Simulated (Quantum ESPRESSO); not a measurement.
# Calculated records

### Cs (Im-3m): from the cell to the phonon bands

Symmetry: Im-3m, No. 229, cubic system. Conventional cell: a = 5.765 Å, b = 5.765 Å, c = 5.765 Å, α = 90.00°, β = 90.00°, γ = 90.00°.

```xyz
1
Lattice="2.8826 2.8826 2.8826 -2.8826 2.8826 2.8826 -2.8826 -2.8826 2.8826" Properties=species:S:1:pos:R:3 pbc="T T T"
Cs    0.0000    0.0000    0.0000
```

| Property | Result |
| --- | --- |
| method | DFT LDA, scalar-relativistic, plane waves, PseudoDojo norm-conserving pseudopotentials |
| program | Quantum ESPRESSO 7.5 |
| settings of one run | cutoff 53 Ry, 8×8×8 k-mesh, Marzari-Vanderbilt occupations, smearing width 0.02 Ry, response threshold 1.00e-18, 4×4×4 q-mesh |
| notes | Spin-orbit coupling is left out, which can matter for the heavy elements here. In a metal the frequencies hang on the k mesh and the smearing, most of all near Kohn anomalies. |
| space group after relaxation | Im-3m |
| volume per atom | 95.8 Å³ |
| q mesh | 4×4×4 |
| lowest mode on the q mesh (acoustic ones at the zone centre apart) | 5.71 cm⁻¹ |
| zero-point energy per atom | 4.72 meV |
| heat capacity at 300 K | 24.9 J/(mol atoms K) |
| vibrational entropy at 300 K | 79.6 J/(mol atoms K) |
| imaginary modes on the q mesh | none |

Cs (Im-3m) is dynamically stable on the 4×4×4 mesh; its spectrum reaches 41 cm⁻¹. These are harmonic frequencies at zero temperature: anharmonic shifts and linewidths and thermal expansion are left out.

Measured cost of this study's runs, whether or not they are used above (LDA, Cs, 1 atom), on shared hosts:

| program | run | k-mesh | cutoff | q-mesh | hardware | runs | wall time |
| --- | --- | --- | --- | --- | --- | --- | --- |
| Quantum ESPRESSO's pw.x | SCF | 4×4×4 | 53 Ry | – | 4 MPI ranks of Intel Xeon at 2.50GHz (Skylake/Cascade Lake) | 1 | 4.5 s |
| Quantum ESPRESSO's pw.x | cell relaxation | 8×8×8 | 64 Ry | – | 4 MPI ranks of Intel Xeon at 2.50GHz (Skylake/Cascade Lake) | 1 | 3.3 min |
| Quantum ESPRESSO's pw.x | SCF | 8×8×8 | 53 Ry | – | 4 MPI ranks of Intel Xeon at 2.50GHz (Skylake/Cascade Lake) | 1 | 16 s |
| Quantum ESPRESSO's ph.x | phonons by linear response | 8×8×8 | 53 Ry | 4×4×4 | 4 MPI ranks of Intel Xeon at 2.50GHz (Skylake/Cascade Lake) | 1 | 47 min |
| Quantum ESPRESSO's q2r.x | real-space force constants | 8×8×8 | 53 Ry | 4×4×4 | 1 thread of Intel Xeon at 2.50GHz (Skylake/Cascade Lake) | 1 | 0.83 s |
| Quantum ESPRESSO's matdyn.x | phonon dispersion | 8×8×8 | 53 Ry | 4×4×4 | 1 thread of Intel Xeon at 2.50GHz (Skylake/Cascade Lake) | 2 | 0.69 to 0.71 s each |
| Quantum ESPRESSO's matdyn.x | phonon density of states | 8×8×8 | 53 Ry | 4×4×4 | 1 thread of Intel Xeon at 2.50GHz (Skylake/Cascade Lake) | 1 | 1 s |

Each time is that of one step. Some steps read the files of earlier runs, which need not all be listed here.

[Host names and launcher messages were left out of these logs when they were recorded.]

[Logs are printed without paths, hosts, clocks, repeated set-up lines and the standing remarks that a program may print on its own settings, such as how far it seeks lower states.]

[Hosts, paths, dates, database ids (printed as entryN), source tags and the programs' standing remarks are cut or masked in the printed files.]
